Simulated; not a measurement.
**NbC (Niobocarbide, Fm-3m): phonons and vibrational spectra**

Aim: the phonons of NbC (Niobocarbide, Fm-3m) at a cell relaxed beforehand at this level. After the zone centre comes a 4×4×4 q mesh on a 16×16×16 k mesh.

Calculated with an electronic-structure code; DFT PBEsol, scalar-relativistic, plane waves, PAW; PAW set soft_1.

## Step 1: The starting structure

Symmetry: Fm-3m, No. 225, cubic system. The conventional cell has a = 4.450 Å, b = 4.450 Å, c = 4.450 Å, α = 90.00°, β = 90.00°, γ = 90.00°. Nb has 6 C at 2.22 Å nearest. Nearest to C lie 6 Nb at 2.22 Å. Farther neighbours are not listed.

## Step 2: Modes at Γ

The cell comes from relaxations at this level that are not shown. The zone centre comes first: it holds the modes that light can see, as far as symmetry allows. No field response is asked, since the mesh shows no gap.

The input, input.yaml:

```yaml
crystal:
  lattice:
    - [0.0, 2.2248820238, 2.2248820238]
    - [2.2248820238, 0.0, 2.2248820238]
    - [2.2248820238, 2.2248820238, 0.0]
  atoms:
    - { symbol: Nb, position: [0.0, 0.0, 0.0] }
    - { symbol: C, position: [0.5, 0.5, 0.5] }
kpoints:
  mp_grid: { grid: [16, 16, 16] }
hamiltonian:
  xc: pbesol
  pseudopotentials: { kind: paw, paw: { folder: soft_1 }, xc_functional: pbe }
scf:
  occupations: { method: methfessel_paxton, width: 0.2 }
output:
  eigenvalues: true
phonons:
  method: dfpt
```

Launch:

```sh
$ dft run input.yaml --threads 4 --pin off --max-ram 10240MiB --backend cpu --events-out ev --progress --plain --runs-dir out
```

Numbers of over 12 decimals in the logs are rounded to 6 here.

The log of the run:

```text
Engine: dft, x86_64-unknown-linux-gnu
Pseudopotentials: kind: paw
Pseudopotential: Nb, paw, valence charge 13, recommended cutoff 420 eV (normal), soft_1/Nb.paw
Pseudopotential: C, paw, valence charge 4, recommended cutoff 420 eV (normal), soft_1/C.paw
Functional definition: PBEsol
  exchange = pbesol_x
  correlation = pbesol_c
Crystal: 2 atoms, lattice volume = 22.027 Å³
Basis set: ecut = 420 eV, 411 PW (Γ), exchange–correlation on 48×48×48 points (8 copies of the dense FFT grid, shifted against one another)
Bands: 13, of which v1, the nominal top of the filled ones, is band 9 counted from 1 (8 counted from 0)
Symmetry: 48 space group operations
k-points: 349 of 4096 (irreducible under 8 space group operations, time reversal used)
Non-local potential: Nb, projectors of the file, l = 0: 3, l = 1: 2, l = 2: 2, l = 3: 1
Non-local potential: C, projectors of the file, l = 0: 2, l = 1: 2, l = 2: 1
PAW form: soft (Blöchl's): semilocal exchange-correlation on the pseudo side does not see the compensation charge
PAW frozen core: Nb, regenerated for the run's functional, and the local potential with it (the file was generated under x = pbe(κ = 0.804, μ = 0.219515), c = pbe(β = 0.066725))
PAW frozen core: C, regenerated for the run's functional, and the local potential with it (the file was generated under x = pbe(κ = 0.804, μ = 0.219515), c = pbe(β = 0.066725))
PAW one-centre angular grid: Nb, 590 points (default); XC on 64 Gauss nodes
PAW one-centre angular grid: C, 110 points (default); XC on 64 Gauss nodes
Initial density: superposition of atomic densities (chi_scale 0.1, normalization cell, long waves kept (reshape's long-wave potential 0.00 eV rms))
Initial wavefunctions: pseudopotential atomic-orbital guess
Functional: x = pbesol(κ = 0.804, μ = 0.123457), c = pbesol(β = 0.046)
SCF iter   1: F=—  HF=-4745.563179 eV  |F-HF|=—  |Δ(HF+E_count)|=         —  Δρ=1.61e-1  dr2=8.31e0  ethr=3.10e-3  ⟨swp⟩=5.0  Hψ=48724  notcnv=0  defer=2
automatic band count: the SCF goes on with 17 bands, as 13 were too few: they end inside the smearing window of the response
preconditioner: auto → none  [metal: Δε(μ)=0.009 eV  Ē_g=15.010 eV  σ=0.200 eV  W_gap=0.04  n_scr=8 (ndim 8)  ℏωp=23.7 eV  f_vac=0.000  D(μ)=0.69/eV (n_scr^D=0)  sad-step TF]
SCF iter   2: F=—  HF=-4744.605764 eV  |F-HF|=—  |Δ(HF+E_count)|=   9.57e-1  S|Δr|=    0.00e0  Δρ=1.21e-1  dr2=4.70e0  ethr=3.10e-3  ⟨swp⟩=2.0  Hψ=10487  notcnv=0  defer=1083
SCF iter   3: F=—  HF=-4743.505183 eV  |F-HF|=—  |Δ(HF+E_count)|=    1.10e0  S|Δr|=    0.00e0  Δρ=3.48e-2  dr2=3.85e-1  ethr=3.10e-3  ⟨swp⟩=3.1  Hψ=9406  notcnv=0  defer=1083
SCF iter   4: F=—  HF=-4743.416616 eV  |F-HF|=—  |Δ(HF+E_count)|=   8.86e-2  S|Δr|=    0.00e0  Δρ=1.29e-3  dr2=2.52e-4  ethr=2.27e-3  ⟨swp⟩=2.0  Hψ=10145  notcnv=0  defer=1114
SCF iter   5: F=—  HF=-4743.416662 eV  |F-HF|=—  |Δ(HF+E_count)|=   4.55e-5  S|Δr|=    0.00e0  Δρ=4.45e-4  dr2=5.64e-5  ethr=1.48e-6  ⟨swp⟩=2.0  Hψ=7523  notcnv=0  defer=1114
SCF iter   6: F=—  HF=-4743.416644 eV  |F-HF|=—  |Δ(HF+E_count)|=   1.82e-5  S|Δr|=    0.00e0  Δρ=7.23e-5  dr2=1.56e-6  ethr=3.32e-7  ⟨swp⟩=2.6  Hψ=7812  notcnv=0  defer=1114
SCF iter   7: F=—  HF=-4743.416643 eV  |F-HF|=—  |Δ(HF+E_count)|=   3.64e-7  S|Δr|=    0.00e0  Δρ=1.31e-5  dr2=5.31e-8  ethr=9.20e-9  ⟨swp⟩=2.0  Hψ=6240  notcnv=0  defer=1114
SCF iter   8: F=—  HF=-4743.416643 eV  |F-HF|=—  |Δ(HF+E_count)|=   1.21e-8  S|Δr|=    0.00e0  Δρ=5.84e-7  dr2=6.76e-11  ethr=3.12e-10  ⟨swp⟩=2.3  Hψ=7181  notcnv=0  defer=1114
SCF iter   9: F=-4743.416643 eV  HF=-4743.416643 eV  |F-HF|=0.00e0  |Δ(HF+E_count)|=  8.19e-12  S|Δr|=    0.00e0  Δρ=2.96e-8  dr2=2.92e-14  ethr=1.00e-12  ⟨swp⟩=10.4  Hψ=29690  notcnv=0
SCF 1 converged in 9 iterations: F = -4743.416643 eV  dr2 = 2.92e-14
  greatest PAW one-centre occupation: 0.998 electrons in one spin orbital (limit 2), on the Nb atom at site 0 (counted from 0), in its partial waves of l = 0
DFPT response loops at Γ: preconditioner auto → Kerker (q_TF=auto, 2.613 Å⁻¹) (partly filled bands, converged f_vac=0.000); β = 1.00, the filter's whole step (`scf.mixing.beta` (0.50) is not read by the response loops under this deck's `scf.mixing.preconditioner`; to damp them name `kerker` or `kerker_dos`, under which they read `scf.mixing.beta`, and type it under 1.00, their step now; both keys bind the ground state too); Broyden in place of MSR1
SCF converged after 9 iterations
Stability not checked: this state was not tested for a lower state beside it, because cold or Methfessel-Paxton smearing, or corrected tetrahedra, fill the levels in a way that the test cannot read (fill_not_monotonic; see scf.lower_state_search)
Free energy (F): -4743.416643 eV
Harris-Foulkes:  -4743.416643 eV  (|F-HF|=0.00e0)
Internal energy: -4743.416509 eV  (E = F + TS)
E sigma→0 (E₀):  -4743.416610 eV
Entropy (-TS):   -0.000135 eV (-0.067 meV/atom)
Fermi energy:    18.956881 eV
Step filling:    the computed levels leave a gap of 0.0000 eV = 0.0 smearing widths at the electron count; against every level under it full and every level over it empty, smearing changes F+E_penalty+E_count by +0.099 meV and its σ→0 estimate by +0.132 meV
--- Per-component energies (eV) ---
  E_band       = -29.330640
  E_kinetic    = 460.964165
  E_local      = -640.974985  (includes V_loc(G=0)·N_el)
  E_nonlocal   = 117.316457
  E_hartree    = 209.414212
  E_xc         = -213.171191
  E_vxc        = -260.313681  (∫ρ·V_xc dr)
  E_paw        = -3121.394143  (= ΣΔE_a)
  E_vpaw       = -125.151066  (= ΣTr[D̂ρ^β])
  E_aug_tail   = 0.000047  (compensation charges beyond the density's cutoff)
  E_ewald      = -1555.780880
  E_core_change = 0.209810  (= ΣΔE_core)
  E_smearing   = -0.000135  (= −TS)
  E_closure    = -0.000000  (closes the sum)
  Σ components = -4743.416643   (vs F -4743.416643, Δ=0.00e0)
--- Band table (eV; the first three rows and the last of 349) ---
  k-point 0: bands = [... 5 lower, 17.6166, 17.6166, 17.6166, 18.7622, 18.7622, 18.7622, 19.3332, 19.3332, ... 4 higher]
  k-point 1: bands = [... 5 lower, 17.1550, 17.4555, 17.4555, 18.1584, 18.1584, 19.0272, 20.2985, 20.2985, ... 4 higher]
  k-point 2: bands = [... 5 lower, 16.2644, 16.6671, 16.6671, 18.2258, 18.2258, 19.4049, 21.6098, 21.6098, ... 4 higher]
  k-point 348: bands = [... 5 lower, 14.2763, 14.5435, 14.5435, 20.5402, 20.5402, 22.3040, 24.2757, 24.5431, ... 4 higher]
--- Phonons (Γ-DFPT): 2 representative perturbations + reference, on 349 of 4096 k-points (Σ response iterations 6) ---
  k mesh reduced under 8 symmetry operations, with k and −k counted as one. Each operation leaves every solved perturbation unchanged. A smaller set is not used because it would not reduce the number of displacements times k-points to solve
  ASR residual: 1.392e-5 → 0.000e0 eV/Å²; symmetrization residual: 8.479e-8 eV/Å²
  ASR residual per site (eV/Å²): 1.39e-5 3.80e-7
  Γ frequencies (cm⁻¹): 0.00 0.00 0.00 545.13 545.13 545.13
  non-analytic LO–TO correction: not included (Born effective charges unavailable; polar crystals: no LO–TO splitting at Γ)
```

Run time: 11 s. Hardware: 4 threads of Intel Xeon Platinum 8488C (Sapphire Rapids), shared host; peak memory 0.69 GiB; 38 s of CPU time.

This step gave:

```
volume per atom                                         : 11.01 Å³
gap on the k-mesh                                       : 0 eV
sum-rule residual before enforcement                    : 1.39e-5 eV/Å²
point group                                             : m-3m
highest optical mode at the zone centre (no LO-TO term) : 545.1 cm⁻¹
lowest optical zone-centre mode                         : 545.1 cm⁻¹
```

Patterns of degenerate modes are one choice out of their space. The modes at Γ (shares of kinetic energy by element, %):

```
mode  frequency (cm⁻¹)  symmetry  Nb %  C %
   1               0.0  acoustic    89   11
   2               0.0  acoustic    89   11
   3               0.0  acoustic    89   11
   4             545.1       T1u    11   89
   5             545.1       T1u    11   89
   6             545.1       T1u    11   89
```

Displacements in mode 5 (545.1 cm⁻¹), the largest set to 1:
```
Nb1  0.00  0.00 -0.13
C2   0.00  0.00  1.00
```

Before it was imposed, the acoustic sum rule was missed by 1.4e-5 eV/Å². Small misses are needed for a sound result but don't prove that mesh and cutoff are converged. The lowest optical mode is real, 545 cm⁻¹.

(Continued in part 2 of 2.)

[Logs are printed without paths, hosts, clocks, repeated set-up lines and the standing remarks that a program may print on its own settings, such as how far it seeks lower states.]

[Hosts, paths, dates, database ids (printed as entryN), source tags and the programs' standing remarks are cut or masked in the printed files.]
